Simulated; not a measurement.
# Hybrid functionals on CsLiSO4 (Pnma) (448 atoms)

Wanted: a ladder of functionals for CsLiSO4 (Pnma) (448 atoms) at one geometry.

Method: Kohn-Sham DFT, PBE, PAW (set soft_2), plane waves.

This is a report of a sequence of runs, with most program output left out.

## (1) The starting structure

The cell holds 448 atoms: 64 Cs, 64 Li, 64 S and 256 O. Cell: a = 17.617 Å, b = 21.797 Å, c = 18.889 Å, α = 90.0°, β = 90.0°, γ = 90.0°. It derives from CsLiSO4 (Pnma), repeated 2×4×2. CsLiSO4, space group Pnma, structure from the Crystallography Open Database, 2 x 4 x 2 conventional cells; every coordinate displaced by a Gaussian of 0.06 Å.

Limits known from the start: Only the Γ point is sampled, in a cell whose shortest periodic width is 18 Å. The levels lack spin–orbit coupling, which is large for the heavy elements here.

## (2) Plane-wave single point

This run is the reference for what follows, at a cutoff of 420 eV.

input.yaml

```yaml
crystal:
  lattice:
    - [17.617, 0.0, 0.0]
    - [0.0, 21.7972, 0.0]
    - [0.0, 0.0, 18.8888]
  atoms:
    - { symbol: Cs, position: [0.00321, 0.19, 0.35795] }
    - { symbol: Cs, position: [0.25487, 0.0649, 0.09978] }
    - { symbol: Cs, position: [0.00138, 0.0612, 0.14702] }
    - { symbol: Cs, position: [0.25719, 0.18871, 0.39479] }
    - { symbol: Li, position: [0.15531, 0.06087, 0.2871] }
    - { symbol: Li, position: [0.09052, 0.19363, 0.03748] }
    - { symbol: Li, position: [0.34252, 0.18879, 0.21277] }
    - { symbol: Li, position: [0.40538, 0.06755, 0.46052] }
    - { symbol: S, position: [0.09906, 0.0614, 0.45451] }
    - { symbol: S, position: [0.14381, 0.19045, 0.20615] }
    - { symbol: S, position: [0.39765, 0.18588, 0.04737] }
    - { symbol: S, position: [0.3475, 0.06499, 0.29309] }
    - { symbol: O, position: [0.02368, 0.06534, 0.46005] }
    - { symbol: O, position: [0.22857, 0.18441, 0.211] }
    - { symbol: O, position: [0.48342, 0.18451, 0.03982] }
    - { symbol: O, position: [0.27259, 0.0655, 0.29025] }
    - { symbol: O, position: [0.13093, 0.06081, 0.39279] }
    - { symbol: O, position: [0.12407, 0.18713, 0.14421] }
    - { symbol: O, position: [0.36208, 0.1881, 0.10196] }
    - { symbol: O, position: [0.38352, 0.06636, 0.3588] }
    - { symbol: O, position: [0.13036, 0.0067, 0.49352] }
    - { symbol: O, position: [0.12411, 0.24208, 0.24007] }
    - { symbol: O, position: [0.36316, 0.12915, 0.00561] }
    - { symbol: O, position: [0.38043, 0.12148, 0.26484] }
    - { symbol: O, position: [0.36633, 0.24391, 0.0134] }
    - { symbol: O, position: [0.37979, 0.99924, 0.26351] }
    - { symbol: O, position: [0.13191, 0.12005, 0.49095] }
    - { symbol: O, position: [0.12648, 0.13188, 0.23711] }
    - { symbol: Cs, position: [0.0063, 0.18671, 0.85633] }
    - { symbol: Cs, position: [0.24846, 0.06219, 0.59889] }
    - { symbol: Cs, position: [0.00129, 0.06014, 0.64348] }
    - { symbol: Cs, position: [0.25531, 0.18876, 0.89082] }
    [... 410 atom lines left out ...]
    - { symbol: O, position: [0.87281, 0.88055, 0.50898] }
    - { symbol: O, position: [0.87977, 0.87248, 0.76146] }
    - { symbol: O, position: [0.86939, 0.99957, 0.51277] }
    - { symbol: O, position: [0.88281, 0.7545, 0.76176] }
    - { symbol: O, position: [0.63282, 0.87113, 0.98691] }
    - { symbol: O, position: [0.61636, 0.87798, 0.74007] }
kpoints:
  mp_grid: { grid: [1, 1, 1] }
hamiltonian:
  xc: pbe
scf:
  occupations: { method: fixed }
output:
  forces: true
  stress: true
  populations: true
  dos:
    method: { smearing: { sigma: 0.08 } }
    de: 0.1
    projected: { site_lists: { Cs: [Cs], Li: [Li], O: [O], S: [S] } }
  eigenvalues: true
  write_density: true
  write_potential: true
  volumetric_format: npy
```

Launch:

```
dft run input.yaml --threads 32 --pin off --max-ram 143360MiB --backend cuda --events-out ev --progress --plain --runs-dir out
```

Wall time 8.7 s (1 × NVIDIA GB200 with 32 threads of Arm Neoverse V2, shared host); peak memory 3.3 GiB; 31 s of CPU time.

That memory is the host's; the program planned up to 29.7 GiB on the GPU. Forces of this run were stored rounded, and per-atom blocks of the log weren't kept.

Read from the output:

| Property | Result |
| --- | --- |
| free energy | -579104.9640 eV |
| free energy per atom | -1292.6450 eV/atom |
| SCF cycles | 11 |
| pressure | 14.12 GPa |
| r.m.s. force component | 5.352 eV/Å |
| longest force | 43.38 eV/Å |
| Fermi energy | 4.709 eV |
| gap (highest filled to lowest empty level) | 3.463 eV |
| spilling of the projection | 0.01599 |

The r.m.s. force component of 5.4 eV/Å and the pressure of 14 GPa set the scale for the differences below.

## (3) Functional HSE06

HSE06 mixes in a quarter of exact exchange at short range, which counters self-interaction, at a higher cost.

This step: Kohn-Sham DFT, HSE06, PAW (set soft_2), plane waves.

Edit input.yaml of step 2 so:

```diff
@@ -10,3 +10,3 @@
 hamiltonian:
-  xc: pbe
+  xc: hse06
 scf:
@@ -22,4 +22 @@
   eigenvalues: true
-  write_density: true
-  write_potential: true
-  volumetric_format: npy
```

It took 5.6 min on 1 × NVIDIA GB200 with 32 threads; peak memory 63 GiB; 1.8 h of CPU time.

That memory is the host's.

The program notes that the exchange threshold is loose for the stress and the SCF threshold is loose for the stress.

Forces differ from the reference by 481 meV/Å r.m.s., 9.0 % of their size; the pressure by -3.6 GPa and the gap by +1.7 eV. It took 5.6 min and 21 cycles; the reference's time can't be set against it, since the two runs asked for unlike analyses.

Read from the output:

| Property | Result |
| --- | --- |
| free energy | -579426.9800 eV |
| free energy per atom | -1293.3638 eV/atom |
| SCF cycles | 21 |
| pressure | 10.5 GPa |
| r.m.s. force component | 5.195 eV/Å |
| longest force | 42.39 eV/Å |
| Fermi energy | 3.488 eV |
| gap (highest filled to lowest empty level) | 5.19 eV |
| spilling of the projection | 0.01579 |

Length of the force by element:

```csv
element,coordination,atoms,mean length of the force (eV/Å),spread,least,most
Cs,all,64,0.286,0.122,0.0424,0.570
Li,all,64,0.843,0.477,0.0586,2.78
O,all,256,6.16,6.49,0.829,42.4
S,all,64,13.5,8.00,2.70,39.8
```

Löwdin charges by element (they lack the spilled electrons, 0.095 e an atom on average):

```csv
element,coordination,atoms,mean charge (e),spread,least,most
Cs,all,64,0.900,0.0025,0.895,0.905
Li,all,64,0.730,0.0036,0.720,0.743
O,all,256,-0.897,0.0453,-1.02,-0.779
S,all,64,2.62,0.0721,2.45,2.78
```

States in the cell by windows of 1 eV, zero at the Fermi level; some projections on atomic orbitals stand beside the total:

| from (eV) | to (eV) | total | O p | Cs p | O s |
| --- | --- | --- | --- | --- | --- |
| -18 | -12 | 0.0 | 0.0 | 0.0 | 0.0 |
| -12 | -11 | 4.4 | 2.0 | 0.1 | 1.6 |
| -11 | -10 | 94.5 | 44.0 | 2.0 | 32.6 |
| -10 | -9 | 33.3 | 16.6 | 1.1 | 10.5 |
| -9 | -8 | 245.1 | 121.6 | 58.9 | 27.8 |
| -8 | -7 | 464.7 | 132.7 | 263.6 | 31.8 |
| -7 | -6 | 54.1 | 11.8 | 36.1 | 2.8 |
| -6 | -5 | 93.9 | 84.4 | 3.4 | 0.8 |
| -5 | -4 | 288.8 | 260.9 | 8.4 | 1.4 |
| -4 | -3 | 225.3 | 205.3 | 5.7 | 0.8 |
| -3 | -2 | 107.5 | 103.3 | 0.9 | 0.3 |
| -2 | -1 | 227.7 | 222.5 | 0.7 | 0.5 |
| -1 | 0 | 79.3 | 77.5 | 0.2 | 0.2 |
| 0 | 1 | 1.3 | 1.3 | 0.0 | 0.0 |
| 1 | 5 | 0.0 | 0.0 | 0.0 | 0.0 |

The curve was stored every 0.10 eV, coarse against its broadening of 0.08 eV, so these counts are rough.

With fixed occupations the program's Fermi level is the highest filled level; weight inside the gap is the broadening of levels at its edges.

Between -26 and -18 eV lie 517 more states.

The stored curve holds about 2437 of the 2688 electrons; the rest, give or take the few that broadening carries across the Fermi level, lie in deeper levels below its range.

Not all projections were asked for or kept, so they needn't add up to the total.

The levels nearest the highest filled one (over half full), pooled over k-points and spins:

```csv
level less the highest filled one (eV),occupation
-0.484,2
-0.415,2
-0.331,2
-0.261,2
-0.112,2
0,2
5.19,0
5.36,0
5.57,0
5.62,0
5.78,0
5.80,0
```

## (4) Functional r2SCAN (500 eV)

The meta-GGA r2SCAN uses the kinetic energy density as well as the density and its gradient. Besides, the cutoff goes from 420 to 500 eV.

This step: Kohn-Sham DFT, r2SCAN, PAW (set soft_2), plane waves.

Edit input.yaml of step 3 so:

```diff
@@ -10,3 +10,3 @@
 hamiltonian:
-  xc: hse06
+  xc: r2scan
 scf:
```

Elapsed: 13 s, on 1 × NVIDIA GB200 with 32 threads; peak memory 4 GiB; 43 s of CPU time.

That memory is the host's; the program planned up to 38.1 GiB on the GPU.

Forces differ from the reference by 311 meV/Å r.m.s., 5.8 % of their size; the pressure by -3.3 GPa and the gap by +0.55 eV. It took 13 s and 11 cycles; the reference's time can't be set against it, since the two runs asked for unlike analyses.

## (5) Functional LDA

LDA has no gradient correction and tends to overbind.

This step: Kohn-Sham DFT, LDA, PAW (set soft_2), plane waves.

Edit input.yaml of step 4 so:

```diff
@@ -10,3 +10,3 @@
 hamiltonian:
-  xc: r2scan
+  xc: lda
 scf:
```

Run time: 7.7 s. Hardware: 1 × NVIDIA GB200 with 32 threads; peak memory 3.4 GiB; 27 s of CPU time.

That memory is the host's; the program planned up to 29.8 GiB on the GPU.

Forces differ from the reference by 336 meV/Å r.m.s., 6.3 % of their size; the pressure by -5.9 GPa and the gap by -0.18 eV.

## (6) Functional HSE06, support functions

HSE06 mixes in a quarter of exact exchange at short range, which counters self-interaction, at a higher cost. Besides, the program derives a nominal cutoff of 464 eV for this run, against the reference's 420 and the basis becomes support functions.

This step: Kohn-Sham DFT, HSE06, PAW (set soft_2), localised support functions (medium).

input.yaml, the sections that differ from step 5:

```yaml
hamiltonian:
  xc: hse06
scf:
  occupations: { method: fixed }
  eigensolver: { kind: { support_functions: { accuracy: medium } } }
  max_iter: 150
output:
  forces: true
  stress: true
  populations: true
  dos:
    method: { smearing: { sigma: 0.08 } }
    de: 0.1
    projected: { site_lists: { Cs: [Cs], Li: [Li], O: [O], S: [S] } }
# crystal, kpoints: as in step 5
```

Elapsed: 51 s, on 1 × NVIDIA GB200 with 32 threads; peak memory 6.7 GiB.

That memory is the host's; the program planned up to 33.6 GiB on the GPU.

The program notes that the band table was not solved further than the SCF left it and it switched symmetry off.

Keys that differ from the reference: hamiltonian.xc = "hse06", support_functions.accuracy = "medium" and scf.max_iter = 150.

Forces differ from the reference by 486 meV/Å r.m.s., 9.1 % of their size; the pressure by -3.6 GPa and the gap by +1.7 eV. It took 51 s and 14 cycles; the reference's time can't be set against it, since the two runs asked for unlike analyses. The two runs also began from different starting densities, which bears on cycles and time. Against plane waves with the same functional the forces differ by 9.3 meV/Å r.m.s.

## (7) Functional PBEsol

PBEsol restores the gradient expansion of exchange for slowly varying densities and usually gives shorter bonds in solids than PBE.

This step: Kohn-Sham DFT, PBEsol, PAW (set soft_2), plane waves.

input.yaml, the sections that differ from step 6:

```yaml
hamiltonian:
  xc: pbesol
scf:
  occupations: { method: fixed }
output:
  forces: true
  stress: true
  populations: true
  dos:
    method: { smearing: { sigma: 0.08 } }
    de: 0.1
    projected: { site_lists: { Cs: [Cs], Li: [Li], O: [O], S: [S] } }
  eigenvalues: true
# crystal, kpoints: as in step 6
```

Run time: 8.1 s. Hardware: 1 × NVIDIA GB200 with 32 threads; peak memory 3.4 GiB.

That memory is the host's; the program planned up to 29.7 GiB on the GPU.

Forces differ from the reference by 127 meV/Å r.m.s., 2.4 % of their size; the pressure by -2.4 GPa and the gap by -0.067 eV.

## (8) With crystal.symmetry.detect = false

Changed here: crystal.symmetry.detect = false.

This step: Kohn-Sham DFT, PBE, PAW (set soft_2), plane waves.

Edit input.yaml of step 7 so:

```diff
@@ -7,2 +7,3 @@
     [... the 448 atom lines of step 2 ...]
+  symmetry: { detect: false }
 kpoints:
@@ -10,3 +11,3 @@
 hamiltonian:
-  xc: pbesol
+  xc: pbe
 scf:
@@ -16,5 +17,5 @@
   stress: true
-  populations: true
+  populations: intrinsic
   dos:
-    method: { smearing: { sigma: 0.08 } }
+    method: { smearing: { sigma: 0.1 } }
     de: 0.1
```

Wall time 7.8 s (1 × NVIDIA GB200 with 32 threads); peak memory 3.4 GiB.

That memory is the host's; the program planned up to 29.7 GiB on the GPU.

Forces differ from the reference by 0 meV/Å r.m.s., 0 % of their size.

## (9) All settings compared

Each row is set against the plane-wave reference (Kohn-Sham DFT, PBE, PAW (set soft_2), plane waves; r.m.s. force component 5.35 eV/Å). Times are for 1 × NVIDIA GB200 with 32 threads of Arm Neoverse V2, shared host. The reference's time includes grids, which some other runs skip.

| run | Δ force, r.m.s. (meV/Å) | share of r.m.s. force (%) | Δ pressure (GPa) | Δ gap (eV) | cycles | time | host memory (GiB) |
| --- | --- | --- | --- | --- | --- | --- | --- |
| reference | - | - | - | - | 11 | 8.7 s | 3.3 |
| functional HSE06 | 481 | 9.00 | -3.62 | 1.73 | 21 | 5.6 min | 63 |
| functional r2SCAN (500 eV) | 311 | 5.81 | -3.32 | 0.551 | 11 | 13 s | 4.0 |
| functional LDA | 336 | 6.28 | -5.86 | -0.184 | 11 | 7.7 s | 3.4 |
| functional HSE06, support functions | 486 | 9.08 | -3.64 | 1.73 | 14 | 51 s | 6.7 |
| functional PBEsol | 127 | 2.38 | -2.41 | -0.0671 | 11 | 8.1 s | 3.4 |
| crystal.symmetry.detect = false | 0 | 0 | 0 | 0 | 11 | 7.8 s | 3.4 |

## (10) The reference in detail

The comparisons rest on this run, so its electronic structure is set out here.

Length of the force by element:

```csv
element,coordination,atoms,mean length of the force (eV/Å),spread,least,most
Cs,all,64,0.279,0.119,0.0339,0.551
Li,all,64,0.856,0.481,0.05,2.79
O,all,256,6.54,6.85,0.544,43.4
S,all,64,13.3,7.99,2.82,39.7
```

Löwdin charges by element (they lack the spilled electrons, 0.096 e an atom on average):

```csv
element,coordination,atoms,mean charge (e),spread,least,most
Cs,all,64,0.890,0.0027,0.885,0.896
Li,all,64,0.718,0.0033,0.71,0.731
O,all,256,-0.873,0.0451,-1.00,-0.755
S,all,64,2.56,0.0751,2.38,2.72
```

Density of states as counts of states in windows of 1 eV (from the Fermi level), total and some projections:

| from (eV) | to (eV) | total | O p | Cs p | O s |
| --- | --- | --- | --- | --- | --- |
| -10 | -9 | 96.9 | 43.7 | 4.0 | 33.6 |
| -9 | -8 | 148.5 | 50.1 | 68.5 | 13.5 |
| -8 | -7 | 525.2 | 169.9 | 260.9 | 44.8 |
| -7 | -6 | 100.0 | 43.2 | 31.9 | 12.2 |
| -6 | -5 | 47.6 | 42.9 | 1.4 | 0.5 |
| -5 | -4 | 288.6 | 261.8 | 6.6 | 1.7 |
| -4 | -3 | 267.8 | 243.5 | 5.5 | 1.1 |
| -3 | -2 | 92.3 | 88.2 | 0.7 | 0.3 |
| -2 | -1 | 236.8 | 231.5 | 0.6 | 0.5 |
| -1 | 0 | 89.6 | 87.2 | 0.2 | 0.2 |
| 0 | 1 | 1.3 | 1.2 | 0.0 | 0.0 |
| 1 | 3 | 0.0 | 0.0 | 0.0 | 0.0 |
| 3 | 4 | 8.4 | 2.0 | 0.0 | 0.9 |
| 4 | 5 | 62.5 | 6.1 | 0.4 | 4.1 |

The curve was stored every 0.10 eV, coarse against its broadening of 0.08 eV, so these counts are rough.

With fixed occupations the program's Fermi level is the highest filled level; weight inside the gap is the broadening of levels at its edges.

Between -26 and -10 eV lie 644 more states.

The stored curve holds about 2538 of the 2688 electrons; the rest, give or take the few that broadening carries across the Fermi level, lie in deeper levels below its range.

Not all projections were asked for or kept, so they needn't add up to the total.

The levels nearest the highest filled one (over half full), pooled over k-points and spins:

| level less the highest filled one (eV) | occupation |
| --- | --- |
| -0.458 | 2 |
| -0.379 | 2 |
| -0.323 | 2 |
| -0.261 | 2 |
| -0.0989 | 2 |
| 0 | 2 |
| 3.46 | 0 |
| 3.60 | 0 |
| 3.81 | 0 |
| 3.87 | 0 |
| 4.03 | 0 |
| 4.11 | 0 |

Mean Löwdin charges: Cs +0.89, Li +0.72, O -0.87, S +2.56 e (they miss 1.6 % of the electrons, so they add up to more than the cell's charge).

## (11) Local order

Bonds and neighbours are counted at the geometry of the runs.

Density 3.46 g/cm³, 16.19 Å³ an atom.

g(r), total and by pair (bins of 0.2 Å):

```csv
r (Å),total,O-O,O-Cs,O-Li,O-S,Cs-Cs,Cs-Li
1.10,0.02,0.00,0.00,0.00,0.13,0.00,0.00
1.30,1.28,0.00,0.00,0.00,7.87,0.00,0.00
1.50,2.12,0.00,0.00,0.00,13.03,0.00,0.00
1.70,0.48,0.00,0.00,2.09,0.83,0.00,0.00
1.90,1.18,0.00,0.00,7.22,0.00,0.00,0.00
2.10,0.75,0.86,0.00,2.88,0.00,0.00,0.00
2.30,1.08,3.29,0.00,0.07,0.00,0.00,0.00
2.50,0.60,1.82,0.00,0.00,0.00,0.00,0.00
2.70,0.07,0.22,0.00,0.00,0.00,0.00,0.00
2.90,0.23,0.60,0.06,0.00,0.00,0.00,0.00
3.10,1.20,1.69,2.14,0.02,0.00,0.00,0.00
3.30,1.66,1.62,4.24,1.08,0.00,0.00,0.00
3.50,0.79,0.03,3.02,0.86,0.00,0.00,0.33
3.70,1.07,0.00,3.04,0.04,0.71,0.00,5.90
3.90,1.37,0.00,1.29,2.14,0.85,0.00,6.72
4.10,1.01,0.10,0.21,3.51,0.42,0.00,4.53
4.30,0.88,0.28,0.00,1.11,3.42,1.04,0.43
4.50,0.90,1.11,0.41,0.01,2.00,3.16,0.00
4.70,1.04,2.58,0.43,0.01,0.10,1.51,0.00
4.90,0.96,1.70,1.38,0.42,0.25,2.60,0.00
5.10,0.79,0.88,1.58,0.85,0.65,0.06,0.00
5.30,1.00,1.69,1.52,0.05,0.37,0.74,0.00
5.50,1.46,1.59,1.04,0.24,1.93,2.21,0.00
5.70,1.21,0.26,0.93,2.79,2.70,0.09,0.00
5.90,0.81,0.63,0.44,1.69,1.50,0.44,0.00
6.10,0.57,0.80,0.06,0.25,0.82,1.85,0.64
6.30,0.84,0.94,0.06,0.98,0.93,0.14,0.52
6.50,0.84,1.11,0.41,0.71,0.70,0.00,0.94
```

The surroundings of O49, picked at random, nearest first, numbered as they follow in the input and with coordinates relative to it.

```csv
atom,x,y,z,distance (Å),Löwdin charge (e),Fx,Fy,Fz (eV/Å)
O49,0.00,0.00,0.00,0.00,-0.92,0.53,-3.02,3.19
S37,-0.50,1.21,-0.62,1.45,2.65,5.07,-5.18,-2.80
Li174,-0.64,-1.43,0.96,1.84,0.72,-0.25,-0.07,0.29
O45,0.16,1.07,-1.91,2.19,-0.92,1.27,1.27,-3.81
O55,-0.10,2.31,0.08,2.31,-0.88,3.41,7.58,4.60
O41,-1.85,1.25,-0.77,2.36,-0.86,-10.10,-0.35,-1.08
O223,-0.08,-2.94,-0.03,2.94,-0.83,1.32,4.60,4.06
O407,-2.55,-1.41,1.06,3.10,-0.93,0.10,-1.41,-0.39
Cs200,2.11,-1.47,-1.90,3.20,0.89,0.01,-0.24,0.23
Cs2,2.24,1.22,2.08,3.29,0.89,-0.20,-0.30,0.32
O186,-0.04,-1.52,2.96,3.33,-0.87,-10.42,1.11,-36.84
```

## (12) Outcome

| Item | Value |
| --- | --- |
| free energy per atom | -1292.6450 eV/atom |
| density | 3.456 g/cm³ |
| pressure | 14.12 GPa |
| r.m.s. force component | 5.352 eV/Å |
| gap (highest filled to lowest empty level) | 3.463 eV |
| wall time of the 7 DFT runs | 7.2 min |

In words: In order of size, the gap is 3.28 eV (LDA), 3.40 eV (PBEsol), 3.46 eV (PBE), 4.01 eV (r2SCAN) and 5.19 eV (HSE06). Among the changes of functional, dispersion, potentials or spin set against this reference that can be judged, functional HSE06 moves the forces most, by 481 meV/Å r.m.s. (9.0 %). Left aside here: functional HSE06, support functions (486 meV/Å). The gap changes by +1.73 eV with HSE06.

Between filled and empty levels lie 3.46 eV at Γ alone; the mesh holds the band edges only if they fold onto it, so the gap at this level can be narrower or closed.

What to keep in mind: The geometry starts from published positions, was displaced at random and isn't relaxed at this level: its force components are 5.4 eV/Å r.m.s. The stress is far from hydrostatic: its diagonal is 14.7, 6.1, 21.6 GPa, compression counted positive. The published positions, changed by the recipe (random displacements or longer bonds to H), lie far from the minimum at this level of theory. The pressure of 14 GPa belongs to a cell and atoms that aren't relaxed at this level.

[Logs are printed without paths, hosts, clocks, repeated set-up lines and the standing remarks that a program may print on its own settings, such as how far it seeks lower states.]

[Hosts, paths, dates, database ids (printed as entryN), source tags and the programs' standing remarks are cut or masked in the printed files.]
